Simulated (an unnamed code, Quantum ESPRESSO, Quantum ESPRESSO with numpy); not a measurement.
# K2Se: band edges in two programs, part 2 of 4

How far can the band-edge numbers of K2Se be trusted? Compute them twice, with different programs.

Quantum ESPRESSO 7.5 and the unnamed code; DFT LDA, scalar-relativistic, plane waves, GBRV ultrasoft pseudopotentials (the session's first sound run).

So far, gap on the ground-state mesh (eV): step 2 (ground state, Quantum ESPRESSO) 2.11.

### Step 3. Bands over the whole zone, Quantum ESPRESSO

A mesh of 14×14×14 points at fixed density shows where the extrema lie and feeds the interpolation.

Input file nscf.in:

```
 &control
  verbosity = 'high'
    calculation='nscf',
    prefix='x',
    outdir='./tmp',
    pseudo_dir='./pseudo',
 /
 &system
  nbnd = 21
    ibrav=0,
    nat=3,
    ntyp=2,
    ecutwfc=40.0,
    ecutrho=240.0,
    occupations='fixed',
 /
 &electrons
  diago_full_acc = .true.
  diago_thr_init = 1.0d-9
    conv_thr=1.0d-12,
    mixing_beta=0.7,
    electron_maxstep=100,
 /
ATOMIC_SPECIES
 K      39.0983  K.upf
 Se     78.9710  Se.upf
CELL_PARAMETERS angstrom
     0.000000000    3.703401391    3.703401391
     3.703401391    0.000000000    3.703401391
     3.703401391    3.703401391    0.000000000
ATOMIC_POSITIONS crystal
 K      0.250000000   0.250000000   0.250000000
 K      0.750000000   0.750000000   0.750000000
 Se     0.000000000   0.000000000   0.000000000
K_POINTS automatic
 14 14 14 0 0 0
```

Started as:

```sh
OMP_NUM_THREADS=1 mpirun -n 4 pw.x -nk 4 -in nscf.in > nscf.out
```

The log of the run:

```text
[banner, memory and clock lines left out]
Program PWSCF v.7.5

     Atomic positions and unit cell read from directory:
     ./tmp/x.save/

     Message from routine setup:
     using ibrav=0 with symmetry is DISCOURAGED, use correct ibrav instead

     G-vector sticks info

     bravais-lattice index     =            0
     lattice parameter (alat)  =       9.8973  a.u.
     unit-cell volume          =     685.5339 (a.u.)^3
     number of atoms/cell      =            3
     number of atomic types    =            2
     number of electrons       =        24.00
     number of Kohn-Sham states=           21
     kinetic-energy cutoff     =      40.0000  Ry
     charge density cutoff     =     240.0000  Ry
     Exchange-correlation= SLA  PZ   NOGX NOGC
                           (   1   1   0   0   0   0   0)

     celldm(1)=   9.897253  celldm(2)=   0.000000  celldm(3)=   0.000000
     celldm(4)=   0.000000  celldm(5)=   0.000000  celldm(6)=   0.000000

     crystal axes: (cart. coord. in units of alat)
               a(1) = (   0.000000   0.707107   0.707107 )
               a(2) = (   0.707107   0.000000   0.707107 )
               a(3) = (   0.707107   0.707107   0.000000 )

     reciprocal axes: (cart. coord. in units 2 pi/alat)
               b(1) = ( -0.707107  0.707107  0.707107 )
               b(2) = (  0.707107 -0.707107  0.707107 )
               b(3) = (  0.707107  0.707107 -0.707107 )

     PseudoPot. # 1 for K  read from file:
     ./pseudo/K.upf
     Pseudo is Ultrasoft + core correction, Zval =  9.0
     Using radial grid of  841 points,  6 beta functions with:
                l(1) =   0
                l(2) =   0
                l(3) =   1
                l(4) =   1
                l(5) =   2
                l(6) =   2
     Q(r) pseudized with  6 coefficients,  rinner =    1.500   1.500   1.500
                                                       1.500   1.500

     PseudoPot. # 2 for Se read from file:
     ./pseudo/Se.upf
     Pseudo is Ultrasoft + core correction, Zval =  6.0
     Using radial grid of  877 points,  6 beta functions with:
                l(1) =   0
                l(2) =   0
                l(3) =   1
                l(4) =   1
                l(5) =   2
                l(6) =   2
     Q(r) pseudized with  8 coefficients,  rinner =    1.300   1.300   1.300
                                                       1.300   1.300

     atomic species   valence    mass     pseudopotential
     K                 9.00    39.09830     K ( 1.00)
     Se                6.00    78.97100     Se( 1.00)

     48 Sym. Ops., with inversion, found

   Cartesian axes

     site n.     atom                  positions (alat units)
         1        K      tau(   1) = (   0.3535534   0.3535534   0.3535534  )
         2        K      tau(   2) = (   1.0606602   1.0606602   1.0606602  )
         3        Se     tau(   3) = (   0.0000000   0.0000000   0.0000000  )

   Crystallographic axes

     site n.     atom                  positions (cryst. coord.)
         1        K      tau(   1) = (  0.2500000  0.2500000  0.2500000  )
         2        K      tau(   2) = (  0.7500000  0.7500000  0.7500000  )
         3        Se     tau(   3) = (  0.0000000  0.0000000  0.0000000  )

     number of k points=   104
                       cart. coord. in units 2pi/alat
        k(    1) = (   0.0000000   0.0000000   0.0000000), wk =   0.0007289
        k(    2) = (   0.0505076   0.0505076  -0.0505076), wk =   0.0058309
        k(    3) = (   0.1010153   0.1010153  -0.1010153), wk =   0.0058309
        k(    4) = (   0.1515229   0.1515229  -0.1515229), wk =   0.0058309
        k(    5) = (   0.2020305   0.2020305  -0.2020305), wk =   0.0058309
        k(    6) = (   0.2525381   0.2525381  -0.2525381), wk =   0.0058309
        [...]

                       cryst. coord.
        k(    1) = (   0.0000000   0.0000000   0.0000000), wk =   0.0007289
        k(    2) = (   0.0000000   0.0000000   0.0714286), wk =   0.0058309
        k(    3) = (   0.0000000   0.0000000   0.1428571), wk =   0.0058309
        k(    4) = (  -0.0000000  -0.0000000   0.2142857), wk =   0.0058309
        k(    5) = (   0.0000000   0.0000000   0.2857143), wk =   0.0058309
        k(    6) = (   0.0000000   0.0000000   0.3571429), wk =   0.0058309
        [...]

     Dense  grid:    43143 G-vectors     FFT dimensions: (  50,  50,  50)

     Smooth grid:    23409 G-vectors     FFT dimensions: (  40,  40,  40)

     The potential is recalculated from file :
     ./tmp/x.save/charge-density

     Starting wfcs are   20 randomized atomic wfcs +    1 random wfcs

     Band Structure Calculation
     Davidson diagonalization with overlap

     Computing kpt #:     1  of    26 on this pool

     Computing kpt #:     2  of    26 on this pool

     Computing kpt #:     3  of    26 on this pool

     Computing kpt #:     4  of    26 on this pool

     Computing kpt #:     5  of    26 on this pool

     Computing kpt #:     6  of    26 on this pool

     Computing kpt #:     7  of    26 on this pool

     Computing kpt #:     8  of    26 on this pool

     Computing kpt #:     9  of    26 on this pool

     Computing kpt #:    10  of    26 on this pool

     Computing kpt #:    11  of    26 on this pool

     Computing kpt #:    12  of    26 on this pool

     Computing kpt #:    13  of    26 on this pool

     Computing kpt #:    14  of    26 on this pool

     Computing kpt #:    15  of    26 on this pool

     Computing kpt #:    16  of    26 on this pool

     Computing kpt #:    17  of    26 on this pool

     Computing kpt #:    18  of    26 on this pool

     Computing kpt #:    19  of    26 on this pool

     Computing kpt #:    20  of    26 on this pool

     Computing kpt #:    21  of    26 on this pool

     Computing kpt #:    22  of    26 on this pool

     Computing kpt #:    23  of    26 on this pool

     Computing kpt #:    24  of    26 on this pool

     Computing kpt #:    25  of    26 on this pool

     Computing kpt #:    26  of    26 on this pool

     ethr =  1.00E-09,  avg # of iterations = 92.3

     End of band structure calculation

          k = 0.0000 0.0000 0.0000 (  2891 PWs)   bands (ev):

   -26.0806 -25.9902  -9.8866  -9.8866  -9.8866  -9.6293  -9.6293  -9.6293
    -7.4448   2.4954   2.4954   2.4954   4.8546   7.8964   7.8964  10.2524
    10.2524  10.2524  10.8191  10.8191  10.8191

          k = 0.0505 0.0505-0.0505 (  2912 PWs)   bands (ev):

   -26.0794 -25.9913  -9.8856  -9.8839  -9.8839  -9.6429  -9.6335  -9.6335
    -7.4290   2.4398   2.5034   2.5034   4.9885   7.9023   7.9023  10.0737
    10.2780  10.2780  10.7377  10.7885  10.7885

          k = 0.1010 0.1010-0.1010 (  2899 PWs)   bands (ev):

   -26.0759 -25.9945  -9.8835  -9.8757  -9.8757  -9.6771  -9.6442  -9.6442
    -7.3860   2.3126   2.5260   2.5260   5.3386   7.9241   7.9241   9.7010
    10.3256  10.3256  10.4466  10.7195  10.7195

          k = 0.1515 0.1515-0.1515 (  2917 PWs)   bands (ev):

   -26.0703 -25.9996  -9.8838  -9.8625  -9.8625  -9.7215  -9.6619  -9.6619
    -7.3270   2.1788   2.5587   2.5587   5.8032   7.9687   7.9687   9.2755
    10.0892  10.3197  10.3197  10.6615  10.6615

     [... levels at further points cut ...]
          k =-0.7071 0.3030-0.0000 (  2946 PWs)   bands (ev):

   -26.0370 -26.0303 -10.1447  -9.9876  -9.8194  -9.7366  -9.5749  -9.5670
    -7.1061   2.1531   2.3594   2.7245   6.1411   8.1562   8.4899   9.1871
     9.6892   9.9208  10.4972  11.0400  11.7979

     highest occupied, lowest unoccupied level (ev):     2.7446    4.8546

     XML data file, pseudopotentials, collected wavefunctions
```

This step gave:

| Quantity | Value |
| --- | --- |
| gap on the band mesh | 2.11 eV |

### Step 4. Effective masses, Quantum ESPRESSO

Central differences along 13 directions give the curvature at each extremum. Two step lengths are used, which the caption names.

bands.in, as its differences from nscf.in of step 3:

```diff
@@ -2,3 +2,3 @@
   verbosity = 'high'
-    calculation='nscf',
+    calculation='bands',
     prefix='x',
@@ -34,3 +34,12 @@
  Se     0.000000000   0.000000000   0.000000000
-K_POINTS automatic
- 14 14 14 0 0 0
+K_POINTS crystal
+ 106
+   0.000000000  0.000000000  0.000000000 1
+   0.000000000  0.004715317  0.004715317 1
+   0.004715317  0.000000000  0.004715317 1
+   0.004715317  0.004715317  0.000000000 1
+   0.003334233  0.003334233  0.006668465 1
+  -0.003334233  0.003334233  0.000000000 1
+   0.003334233  0.006668465  0.003334233 1
+  -0.003334233  0.000000000  0.003334233 1
+      [... 98 more points cut here ...]
```

Started as:

```sh
OMP_NUM_THREADS=1 mpirun -n 4 pw.x -nk 4 -in bands.in > bands.out
```

The log of the run:

```text
[banner, memory and clock lines left out]
Program PWSCF v.7.5

     Atomic positions and unit cell read from directory:
     ./tmp/x.save/

     Message from routine setup:
     using ibrav=0 with symmetry is DISCOURAGED, use correct ibrav instead

     G-vector sticks info

     bravais-lattice index     =            0
     lattice parameter (alat)  =       9.8973  a.u.
     unit-cell volume          =     685.5339 (a.u.)^3
     number of atoms/cell      =            3
     number of atomic types    =            2
     number of electrons       =        24.00
     number of Kohn-Sham states=           21
     kinetic-energy cutoff     =      40.0000  Ry
     charge density cutoff     =     240.0000  Ry
     Exchange-correlation= SLA  PZ   NOGX NOGC
                           (   1   1   0   0   0   0   0)

     celldm(1)=   9.897253  celldm(2)=   0.000000  celldm(3)=   0.000000
     celldm(4)=   0.000000  celldm(5)=   0.000000  celldm(6)=   0.000000

     crystal axes: (cart. coord. in units of alat)
               a(1) = (   0.000000   0.707107   0.707107 )
               a(2) = (   0.707107   0.000000   0.707107 )
               a(3) = (   0.707107   0.707107   0.000000 )

     reciprocal axes: (cart. coord. in units 2 pi/alat)
               b(1) = ( -0.707107  0.707107  0.707107 )
               b(2) = (  0.707107 -0.707107  0.707107 )
               b(3) = (  0.707107  0.707107 -0.707107 )

     PseudoPot. # 1 for K  read from file:
     ./pseudo/K.upf
     Pseudo is Ultrasoft + core correction, Zval =  9.0
     Using radial grid of  841 points,  6 beta functions with:
                l(1) =   0
                l(2) =   0
                l(3) =   1
                l(4) =   1
                l(5) =   2
                l(6) =   2
     Q(r) pseudized with  6 coefficients,  rinner =    1.500   1.500   1.500
                                                       1.500   1.500

     PseudoPot. # 2 for Se read from file:
     ./pseudo/Se.upf
     Pseudo is Ultrasoft + core correction, Zval =  6.0
     Using radial grid of  877 points,  6 beta functions with:
                l(1) =   0
                l(2) =   0
                l(3) =   1
                l(4) =   1
                l(5) =   2
                l(6) =   2
     Q(r) pseudized with  8 coefficients,  rinner =    1.300   1.300   1.300
                                                       1.300   1.300

     atomic species   valence    mass     pseudopotential
     K                 9.00    39.09830     K ( 1.00)
     Se                6.00    78.97100     Se( 1.00)

     48 Sym. Ops., with inversion, found

   Cartesian axes

     site n.     atom                  positions (alat units)
         1        K      tau(   1) = (   0.3535534   0.3535534   0.3535534  )
         2        K      tau(   2) = (   1.0606602   1.0606602   1.0606602  )
         3        Se     tau(   3) = (   0.0000000   0.0000000   0.0000000  )

   Crystallographic axes

     site n.     atom                  positions (cryst. coord.)
         1        K      tau(   1) = (  0.2500000  0.2500000  0.2500000  )
         2        K      tau(   2) = (  0.7500000  0.7500000  0.7500000  )
         3        Se     tau(   3) = (  0.0000000  0.0000000  0.0000000  )

     number of k points=   106
                       cart. coord. in units 2pi/alat
        k(    1) = (   0.0000000   0.0000000   0.0000000), wk =   0.0188679
        k(    2) = (   0.0066685   0.0000000  -0.0000000), wk =   0.0188679
        k(    3) = (   0.0000000   0.0066685  -0.0000000), wk =   0.0188679
        k(    4) = (  -0.0000000   0.0000000   0.0066685), wk =   0.0188679
        k(    5) = (   0.0047153   0.0047153   0.0000000), wk =   0.0188679
        k(    6) = (   0.0047153  -0.0047153   0.0000000), wk =   0.0188679
        [...]

                       cryst. coord.
        k(    1) = (   0.0000000   0.0000000   0.0000000), wk =   0.0188679
        k(    2) = (   0.0000000   0.0047153   0.0047153), wk =   0.0188679
        k(    3) = (   0.0047153   0.0000000   0.0047153), wk =   0.0188679
        k(    4) = (   0.0047153   0.0047153   0.0000000), wk =   0.0188679
        k(    5) = (   0.0033342   0.0033342   0.0066685), wk =   0.0188679
        k(    6) = (  -0.0033342   0.0033342   0.0000000), wk =   0.0188679
        [...]

     Dense  grid:    43143 G-vectors     FFT dimensions: (  50,  50,  50)

     Smooth grid:    23409 G-vectors     FFT dimensions: (  40,  40,  40)

     The potential is recalculated from file :
     ./tmp/x.save/charge-density

     Starting wfcs are   20 randomized atomic wfcs +    1 random wfcs

     Band Structure Calculation
     Davidson diagonalization with overlap

     Computing kpt #:     1  of    27 on this pool

     Computing kpt #:     2  of    27 on this pool

     Computing kpt #:     3  of    27 on this pool

     Computing kpt #:     4  of    27 on this pool

     Computing kpt #:     5  of    27 on this pool

     Computing kpt #:     6  of    27 on this pool

     Computing kpt #:     7  of    27 on this pool

     Computing kpt #:     8  of    27 on this pool

     Computing kpt #:     9  of    27 on this pool

     Computing kpt #:    10  of    27 on this pool

     Computing kpt #:    11  of    27 on this pool

     Computing kpt #:    12  of    27 on this pool

     Computing kpt #:    13  of    27 on this pool

     Computing kpt #:    14  of    27 on this pool

     Computing kpt #:    15  of    27 on this pool

     Computing kpt #:    16  of    27 on this pool

[...]
Computing kpt #:    20  of    27 on this pool

     Computing kpt #:    21  of    27 on this pool

     Computing kpt #:    22  of    27 on this pool

     Computing kpt #:    23  of    27 on this pool

     Computing kpt #:    24  of    27 on this pool

     Computing kpt #:    25  of    27 on this pool

     Computing kpt #:    26  of    27 on this pool

     Computing kpt #:    27  of    27 on this pool

     ethr =  1.00E-09,  avg # of iterations = 83.3

     End of band structure calculation

          k = 0.0000 0.0000 0.0000 (  2891 PWs)   bands (ev):

   -26.0806 -25.9902  -9.8866  -9.8866  -9.8866  -9.6293  -9.6293  -9.6293
    -7.4448   2.4954   2.4954   2.4954   4.8546   7.8964   7.8964  10.2524
    10.2524  10.2524  10.8191  10.8191  10.8191

          k = 0.0067 0.0000-0.0000 (  2891 PWs)   bands (ev):

   -26.0806 -25.9902  -9.8866  -9.8866  -9.8865  -9.6294  -9.6293  -9.6293
    -7.4447   2.4950   2.4955   2.4955   4.8554   7.8963   7.8966  10.2520
    10.2522  10.2522  10.8178  10.8193  10.8193

          k = 0.0000 0.0067-0.0000 (  2891 PWs)   bands (ev):

   -26.0806 -25.9902  -9.8866  -9.8866  -9.8865  -9.6294  -9.6293  -9.6293
    -7.4447   2.4950   2.4955   2.4955   4.8554   7.8963   7.8966  10.2520
    10.2522  10.2522  10.8178  10.8193  10.8193

          k =-0.0000 0.0000 0.0067 (  2891 PWs)   bands (ev):

   -26.0806 -25.9902  -9.8866  -9.8866  -9.8865  -9.6294  -9.6293  -9.6293
    -7.4447   2.4950   2.4955   2.4955   4.8554   7.8963   7.8966  10.2520
    10.2522  10.2522  10.8178  10.8193  10.8193

     [... levels at further points cut ...]
          k =-0.6686-0.0385-0.0385 (  2925 PWs)   bands (ev):

   -26.0484 -26.0188 -10.1645  -9.9574  -9.9564  -9.5909  -9.5902  -9.5571
    -7.1113   1.8229   2.7275   2.7422   5.9424   7.6903   9.0361   9.4675
     9.9990  10.0678  10.4796  10.6765  10.7577

     XML data file, pseudopotentials, collected wavefunctions
```

This step gave:

```
gap                             : 2.11 eV
least direct gap at the extrema : 2.359 eV
```

Principal masses from central differences at 0.008 and 0.03 1/Å; none where several bands meet, where no mass tensor could be fitted or where the gap at the point is too small for a parabola; 0.04 and 0.08 1/Å away from Γ, extrapolated to zero step, since the plane-wave count jumps with k. Band extrema:

```csv
band,point,k1,k2,k3,valleys in the zone,degeneracy,E - E_VBM (eV),direct gap there (eV),m1 (m_e),m2 (m_e),m3 (m_e),DOS mass of one valley (m_e),conductivity mass (m_e),non-parabolicity (1/eV)
conduction,Γ,0,0,0,1,1,2.11,2.359,0.301,0.301,0.301,0.301,0.301,-
valence,X,0,0.5,0.5,3,2,0,3.173,-,-,-,-,-,-
```

Cartesian directions of the cell. Directional masses, by row:

```csv
band,point,branch from the edge,offset from the edge (eV),m along 100 (m_e),m along 010 (m_e),m along 001 (m_e),m along 110 (m_e),m along 101 (m_e),m along 011 (m_e),m along 111 (m_e)
conduction,Γ,1,0,0.301,0.301,0.301,0.301,0.301,0.301,0.301
valence,X,1,0,4.84,13.2,13.2,7.03,7.03,22.2,10.1
valence,X,2,0,4.84,1.07,1.07,1.76,1.76,1.04,1.41
```

The refined gap is 2.110 eV, within a few meV of the value on the ground-state mesh.

### Step 5. Transport from the interpolated bands, Quantum ESPRESSO

The bands are interpolated by star functions and summed on a fine mesh. With rigid bands and one relaxation time τ, the Seebeck coefficient is free of τ and the conductivities scale with it.

This step: DFT LDA, scalar-relativistic, plane waves, GBRV ultrasoft pseudopotentials (Quantum ESPRESSO with numpy post-processing).

This step gave:

```yaml
hole_density_of_states_mass_at_300_k: 26.3 m_e, all valleys
electron_density_of_states_mass_at_300_k: 0.306 m_e, all valleys; rough where light
gap_used: 2.11 eV
```

Mean of the diagonal. Seebeck coefficient against n-type doping:

```csv
n-type doping (cm^-3),300 K (μV/K),600 K (μV/K),900 K (μV/K)
1.0e17,-538,-629,-684
1.0e18,-342,-432,-486
3.0e18,-250,-338,-392
1.0e19,-158,-239,-290
3.0e19,-90.6,-156,-203
1.0e20,-44.1,-84.8,-120
3.0e20,-22.1,-44.3,-65.9
1.0e21,-10.7,-24.3,-
```

Mean of the diagonal. Seebeck coefficient against p-type doping:

```csv
p-type doping (cm^-3),300 K (μV/K),600 K (μV/K),900 K (μV/K)
1.0e17,1080,1132,1146
1.0e18,882,934,952
3.0e18,787,839,857
1.0e19,683,736,753
3.0e19,589,641,659
1.0e20,485,537,555
3.0e20,390,442,460
1.0e21,287,338,356
```

Settings: bands on 14×14×14 points, 692 star functions (5 a point), sums on 90×90×90; no shift of the gap.

(Part 2 of 4 ends here.)

[Launcher and loader lines and one remark on files are left out of these logs.]

[Logs are printed without paths, hosts, clocks, repeated set-up lines and the standing remarks that a program may print on its own settings, such as how far it seeks lower states.]

[Hosts, paths, dates, database ids (printed as entryN), source tags and the programs' standing remarks are cut or masked in the printed files.]
